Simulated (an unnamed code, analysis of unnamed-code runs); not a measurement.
# The vacancy V_H (site 1) in BeH2 (Ibam) at charge 0, part 2 of 2

Aim: the structure, spin and electronic states of V_H (site 1) in BeH2 (Ibam) with charge 0. The model is a cell of 36 host atoms with 1 H taken out.

unnamed code; plane-wave PAW DFT, PBEsol; relaxation and single points of a defect supercell.

So far: The starting structure; Relaxation, PBEsol.

### Step 3. Single point on the relaxed structure

Level of this step: plane-wave PAW DFT, PBEsol; single point of a neutral defect supercell on the structure relaxed with PBEsol (unnamed code).

Defect states can disperse in a cell of this size, so the energy is taken again at a 2×2×2 shifted mesh, on the relaxed structure. This run also reports how far each state near the gap is spread, and the spin density at the nuclei.

The sampling is now a 2×2×2 shifted mesh.

Input file q0_M1.point/input.yaml:

```yaml
crystal:
  checkpoint: "../q0_M1.relax_smeared.run"
  host: checkpoint
basis:
  ecutwfc: 420
  xc_grid: 2
hamiltonian:
  xc: pbesol
kpoints:
  mp_grid: { grid: [2, 2, 2], shift: [0.5, 0.5, 0.5] }
magnetization:
  spin_polarized: true
  initial_magnetization: 1
  spin_locking: { lock_magnetization: hard }
scf:
  occupations: { method: fermi_dirac, width: 0.01 }
  max_iter: 100
output:
  forces: true
  eigenvalues: true
  charged_corrections:
    epsilon: [3.63, 3.74, 3.59]
    static_epsilon: [4.37, 5.16, 5.26]
    defect_position: [0.415093, 0.064445, 0.756454]
  eigenstates: { localisation: true }
  populations: true
  efg: {}
  band_densities: [{ bands: [v1, v1] }, { bands: [c1, c1] }]
  write_density: true
  write_potential: true
  volumetric_format: npy
  elf: true
checkpoint:
  read: "../q0_M1.relax_smeared.run"
  write: "../q0_M1.point.run"
  compress: false
  write_wavefunctions: false
  write_every: 100000
```

The run is started by

```bash
$ dft run input.yaml --threads 4 --pin off --max-ram 7536MiB --backend cpu --events-out ev --progress --plain --runs-dir out
```

Numbers of over 12 decimals in the logs are rounded to 6 here.

What it wrote:

```text
[...]
crystal.checkpoint: the structure is that of <dir>, a `relax` run, at its step 13: its result, under pbesol at a charge of 0 e; 35 atoms read, 0 with a starting moment; crystal.structure_sha256 for this input is
[...]
Crystal: 35 atoms, lattice volume = 263.603 Å³
Basis set: ecut = 420 eV, 5163 PW (Γ), exchange–correlation on 108×90×90 points (8 copies of the dense FFT grid, shifted against one another)
Bands: 59, of which v1, the nominal top of the filled ones, is band 24 counted from 1 (23 counted from 0)
Symmetry: 1 space group operations
[...]
k-points: 4 of 8 (time reversal used)
[...]
Starting moments: Σ|m| = 1 μB on 35 of 35 sites; this step starts from the density that it was given
[...]
iter 1 solved again at ethr=1.03e-4 eV; its pass at ethr=3.10e-3 eV (dr2=4.85e-2 eV) is discarded
[...]
SCF iter   6: F=-1443.509917 eV  HF=-1443.509917 eV  |F-HF|=2.86e-9  |Δ(HF+E_count)|=   2.75e-7  Δρ=9.14e-7 (↑9.14e-7 ↓8.62e-7)  dr2=1.17e-8  dr2_m=2.85e-10  M=1.000 μB ∫|m|=1.038 μB  ethr=2.13e-10  ⟨swp⟩=12.0  Hψ=2489  notcnv=0
SCF 1 converged in 6 iterations: F = -1443.509917 eV  dr2 = 1.17e-8
[...]
SCF converged after 6 iterations
Stability checked in part: among states of this total moment the steps that led to this state did not find it unstable. No probe was made; neither looks for a lower state of another moment (fixed_total_moment; see scf.lower_state_search)
Magnetization: 1.0000 μB (24.0000 up, 23.0000 down)
Absolute magnetization: 1.0379 μB (∫|ρ↑−ρ↓|, with the PAW one-centre terms)
[...]
Per-site moments (μB) at R_I (Å): [(0.043508, 0.590028), (0.000744633, 0.591166), (0.041844, 0.587013), [... 32 left out ...]
Free energy (F): -1443.509917 eV
[...]
Internal energy: -1443.509917 eV  (E = F + TS)
E sigma→0 (E₀):  -1443.509917 eV
Fermi energy:    1.887381 (↑ 2.910811, ↓ 0.736606) eV
[...]
--- Forces (eV/Å), atoms counted from 1 ---
  atom   1  Be    -0.12338777     0.14899059     0.40915250
  atom   2  Be    -0.02380002    -0.00874239    -0.44073249
  atom   3  Be     0.14895401    -0.16887408    -0.11748086
  [... 4 atoms left out ...]
  atom   8  H     -0.03659182    -0.05503581    -0.00627446
  [... 1 atom left out ...]
  atom  10  H     -0.09614478     0.10652655     0.08307716
  [... 3 atoms left out ...]
  atom  14  H      0.15802529    -0.11522374    -0.15040216
  [... 2 atoms left out ...]
  atom  17  H      0.24578029    -0.10994944    -0.05201747
  [... 11 atoms left out ...]
  atom  29  H     -0.13579165     0.10664375     0.02481327
  atom  30  H     -0.20333602     0.04198127     0.03043719
  [... 1 atom left out ...]
  atom  32  H      0.07668201    -0.08045212    -0.08715115
  [... 2 atoms left out ...]
  atom  35  H      0.19499786    -0.06246515     0.00320751
  max |Σ_I F_I| component: 1.48e-5 eV/Å
--- PAW observables at the nuclei: V_zz in 10²¹ V/m², potentials from the cell's mean, atoms counted from 1 ---
  atom   1  Be V_zz =    +0.274653   η = 0.8200   by run symmetry: allowed
            electrostatic potential = -235.888118 V   contact ρ = 235.865781 e/Å³   contact ρ_s (e/Å³): all electrons +0.451269, valence +0.520557
  [... 2 lines on atoms farther from the defect left out ...]
  atom   3  Be V_zz =    +0.257571   η = 0.0241   by run symmetry: allowed
[...]
atom   8  H  V_zz =    +1.139511   η = 0.4691   by run symmetry: allowed
[...]
atom  10  H  V_zz =    +1.034520   η = 0.6501   by run symmetry: allowed
[...]
atom  14  H  V_zz =    +1.123558   η = 0.5011   by run symmetry: allowed
[...]
atom  17  H  V_zz =    +0.955440   η = 0.6805   by run symmetry: allowed
[...]
atom  29  H  V_zz =    +1.181911   η = 0.4973   by run symmetry: allowed
[...]
atom  30  H  V_zz =    +1.473040   η = 0.3671   by run symmetry: allowed
[...]
atom  32  H  V_zz =    +1.105477   η = 0.5752   by run symmetry: allowed
[...]
atom  35  H  V_zz =    +1.052132   η = 0.5534   by run symmetry: allowed
[...]
--- Band table (eV; the first three rows and the last of 8) ---
[...]
[... further k-points left out ...]
--- Löwdin populations: 35 sites ---
  site symbol       q [e]    m [muB]
     0     Be      0.7413     0.2068
     1     Be      0.5919     0.0022
     2     Be      0.7297     0.2187
  [... 4 atoms left out ...]
     7      H      1.5813    -0.0021
  [... 1 atom left out ...]
     9      H      1.5619     0.0168
  [... 3 atoms left out ...]
    13      H      1.5736     0.0013
  [... 2 atoms left out ...]
    16      H      1.5672     0.0138
  [... 11 atoms left out ...]
    28      H      1.5844     0.0006
    29      H      1.6017     0.0110
  [... 1 atom left out ...]
    31      H      1.5694     0.0003
  [... 2 atoms left out ...]
    34      H      1.5729     0.0006
  spilling = 0.071203 (of n_electrons = 47.000000)
--- Band densities, each state counted as filled ---
  window                                       electrons  max residual (eV)  cut levels
  bands: [v1, v1]                    1.000000 + 1.000000             7.1e-5           0
  bands: [c1, c1]                    1.000000 + 1.000000             3.5e-4           0
```

Run time: 6 s. Hardware: 4 threads of Intel Xeon Platinum 8488C (Sapphire Rapids), shared host; peak memory 0.81 GiB; 22 s of CPU time.

The column dr2 measures how far the density is from self-consistency, as an energy; F and HF (Harris–Foulkes) agree once it is small.

Under PBEsol at a 2×2×2 shifted mesh the largest force component on this structure is 0.47 eV/Å, so it isn't at rest in these settings.

From eigenstates.tsv, first k-point; energies on the run's zero. The participation number counts the atoms that a state is spread over, of 35; bands count from 0.

```tsv
spin	band	energy (eV)	occupation	participation	largest share on	share
down	17	-1.863	1.00	23.3	H17	0.10
down	18	-1.720	1.00	21.3	H11	0.09
down	19	-1.662	1.00	19.2	H7	0.13
down	20	-1.635	1.00	21.1	H24	0.11
down	21	-1.438	1.00	16.9	H35	0.09
down	22	-1.199	1.00	20.7	H12	0.10
down	23	2.849	0.00	7.2	Be1	0.25
down	24	4.897	0.00	31.7	H29	0.06
down	25	4.999	0.00	30.9	H16	0.05
down	26	5.093	0.00	32.0	H11	0.05
down	27	5.195	0.00	31.4	H28	0.05
up	18	-1.747	1.00	21.6	H11	0.09
up	19	-1.692	1.00	19.4	H7	0.13
up	20	-1.673	1.00	23.0	H24	0.10
up	21	-1.452	1.00	16.2	H35	0.09
up	22	-1.237	1.00	21.5	H14	0.09
up	23	1.242	1.00	5.6	Be3	0.29
up	24	4.828	0.00	32.9	H29	0.05
up	25	4.930	0.00	31.2	H12	0.05
up	26	5.033	0.00	32.1	H13	0.05
up	27	5.092	0.00	30.6	Be21	0.05
up	28	5.168	0.00	31.7	Be3	0.06
```

Under PBEsol at the first k-point of a 2×2×2 shifted mesh, the highest filled state is spin up, spread over 6 of 35 atoms, and the lowest empty one, 1.61 eV above it, is spin down, spread over 7 of 35 atoms.

Löwdin populations of the atoms near the centre, and their excess over far atoms of the same element, which can also hold differences between inequivalent host sites (the log counts sites from 0):

```tsv
atom	distance from the centre (Å)	electrons	excess
Be1	1.45	0.741	0.155
Be3	1.54	0.730	0.143
H8	1.94	1.581	0.001
H30	2.22	1.602	0.022
H10	2.27	1.562	-0.018
H17	2.42	1.567	-0.013
H35	2.47	1.573	-0.007
H32	2.54	1.569	-0.010
```

The largest moments in the atoms' spheres: Be1 0.04, Be3 0.04, H15 0.01, H16 0.01, H28 0.00, H9 0.00 μB.

Contact couplings A = (2/3) μ0 ge μB gN μN ρs / (2S h), for each element's most abundant magnetic isotope:

```tsv
atom	isotope	distance from the centre (Å)	contact spin density (e/Å³)	A (MHz)
Be3	9Be	1.54	0.456	-42.5
Be1	9Be	1.45	0.451	-42.0
H15	1H	2.59	0.0486	32.2
H16	1H	4.14	0.0237	15.7
H28	1H	4.27	0.0229	15.2
H9	1H	3.40	0.0205	13.6
H8	1H	1.94	-0.0149	-9.9
H25	1H	4.17	0.0146	9.7
H11	1H	2.76	0.00889	5.9
H17	1H	2.42	0.00871	5.8
```

Spin density in the ab plane at fractional z = 0.756, through the centre, with atoms of Be and H within 0.45 Å of it.

Ten even steps from '0' (0.00 e/Å³) to '9' (0.17 e/Å³), each cell a mean:
```
0000025896310000000000
0000012465310000000000
0000000111100000000000
0000000000000000000000
0000000000000000000000
0000000000000000000000
0000000000000000000000
0000000000000000000000
0000000000000000000000
0011100000000000000000
0011200000000000000000
0001111210000000000000
0000014531000000000000
0000148853100000000000
0000159974210000000000
0000137986310000000000
```
Columns run along a (8.0 Å), rows up along b (6.1 Å). Atoms in or near the plane, at fractional coordinates: Be at (0.24, 0.23), H at (0.33, 0.40), H at (0.04, 0.67), Be at (0.75, 0.24), Be at (0.89, 0.82), H at (0.82, 0.43), H at (0.72, 0.81), H at (0.92, 0.06).

ELF of down spins in the ab plane at fractional z = 0.756, through the centre, with atoms of Be and H within 0.45 Å of it. It is the smooth field of the valence electrons, not physical close to the nuclei.

Values in units of 1e-1, 9 rows by 16 columns, each cell a mean:
```
 4.6  0.9  1.2  3.4  3.8  1.2  0.3  2.1  2.2  1.5  5.8  7.7  6.1  4.2  6.1  7.2
 5.3  3.4  3.7  8.5  9.3  5.9  1.8  7.3  8.3  4.8  6.0  9.7  9.8  7.0  1.0  3.3
 9.8  8.9  3.9  5.8  8.9  7.8  3.5  8.3  9.9  9.0  3.6  4.9  7.8  6.8  3.4  8.3
 9.4  9.3  4.4  1.5  3.7  3.9  1.7  3.5  8.0  7.7  3.4  2.7  5.0  4.2  1.7  5.2
 1.8  2.5  2.4  6.3  9.1  8.4  4.7  0.6  0.7  1.1  2.5  7.8  9.9  9.7  6.5  1.1
 0.5  1.3  1.3  5.0  9.7 10.0  9.1  2.1  0.6  1.6  1.8  4.1  9.0  9.8  8.8  2.1
 0.8  2.8  2.3  0.3  3.5  8.3  8.2  1.8  0.8  2.8  3.0  0.5  1.2  4.3  4.1  1.1
 1.4  1.4  2.9  1.5  0.1  0.6  1.6  0.4  0.3  1.4  2.3  1.2  2.1  7.9  9.0  7.0
 6.5  0.7  0.8  1.2  0.7  0.2  0.1  0.1  0.1  0.3  0.7  1.1  3.8  9.0 10.0 10.0
```
Columns run along a (8.0 Å), rows up along b (6.1 Å). Atoms in or near the plane, at fractional coordinates: Be at (0.24, 0.23), H at (0.33, 0.40), H at (0.04, 0.67), Be at (0.75, 0.24), Be at (0.89, 0.82), H at (0.82, 0.43), H at (0.72, 0.81), H at (0.92, 0.06).

ELF in the ab plane at fractional z = 0.756, through the centre, with atoms of Be and H within 0.45 Å of it. It is the smooth field of the valence electrons, not physical close to the nuclei.

Ten even steps from '_' (0.06 × 1e-1) to '@' (9.98 × 1e-1), each cell a mean:
```
**..____..--**%%%%##**::__..==**++--==##@@@@
--..__::==++++==----==--::::##@@@@%%--..::--
==--::--##%%%%==....**##++--**@@@@@@##..__::
@@%%++--##@@@@##::--%%@@%%++==%%@@@@%%----##
@@@@##--==%%@@%%====@@@@@@##----**%%##--==@@
@@@@%%==..--++++--::##@@@@%%--__..----::--%%
%%@@%%==..::----....--####++--::++**==::..==
--==--::==####**--____..::..::**@@@@@@**..__
____..::++@@@@@@%%--________::**@@@@@@@@++__
__......==@@@@@@@@**______....--%%@@@@@@##__
__::::....++@@@@@@**____..::::__--##@@%%++__
__::--::____--##%%++____..----____..--==::__
__..::::______==++--____..::--..____==++==..
..__..::....--**##++::____..::..__--%%@@@@##
**____..::++%%@@@@%%++________....++@@@@@@@@
%%::____..==%%@@@@@@**::________..==%%@@@@@@
```
Columns run along a (8.0 Å), rows up along b (6.1 Å). Atoms in or near the plane, at fractional coordinates: Be at (0.24, 0.23), H at (0.33, 0.40), H at (0.04, 0.67), Be at (0.75, 0.24), Be at (0.89, 0.82), H at (0.82, 0.43), H at (0.72, 0.81), H at (0.92, 0.06).

### Step 4. Results

```yaml
charge: 0
total_moment: 1.00 μB, locked in the input
energy_gained_in_the_first_finished_relaxation_of_this_state_as_set_up: 0.28 eV, from the randomly displaced start
largest_displacement_from_the_ideal_sites: 0.54 Å
atoms_nearest_to_the_centre: Be 1.45, Be 1.54, H 1.94, H 2.22, H 2.27, H 2.42, H 2.47 Å
highest_filled_state_at_the_first_k_point: spin up, spread over 6 of 35 atoms
lowest_empty_state_at_the_first_k_point: 1.61 eV above it, spin down, spread over 7 of 35 atoms
```

**Reading.** At charge 0 the cell relaxes by 0.28 eV from its start (a figure that depends in part on that start) in its first finished relaxation; after the last one (PBEsol) atoms stand up to 0.54 Å from the ideal sites; at the first k-point the highest filled state is spread over 6 of 35 atoms and the lowest empty one lies 1.61 eV above it. place-levels (PBEsol) holds charge 0 at 1 μB, and puts (+1/0) at 2.96 eV above the valence top, with a gap of 4.86 eV. The energy fell by 0.275 eV from the randomly displaced start; against the sites as typed, H12 ends farthest off, by 0.54 Å, once the mean shift is taken out. Keep in mind: the images are only 6.1 Å apart; PBEsol makes the gap too small and tends to spread out bound carriers; force components of up to 0.47 eV/Å remain in a run at the final settings.

[Logs are printed without paths, hosts, clocks, repeated set-up lines and the standing remarks that a program may print on its own settings, such as how far it seeks lower states.]

[Hosts, paths, dates, database ids (printed as entryN), source tags and the programs' standing remarks are cut or masked in the printed files.]

[A defect's name tells the site on which it was built; relaxed atoms can leave that site.]

[For some hosts the program warned that the k-mesh of the response run may be too coarse for force constants and the static dielectric constant; such warnings are not shown here.]
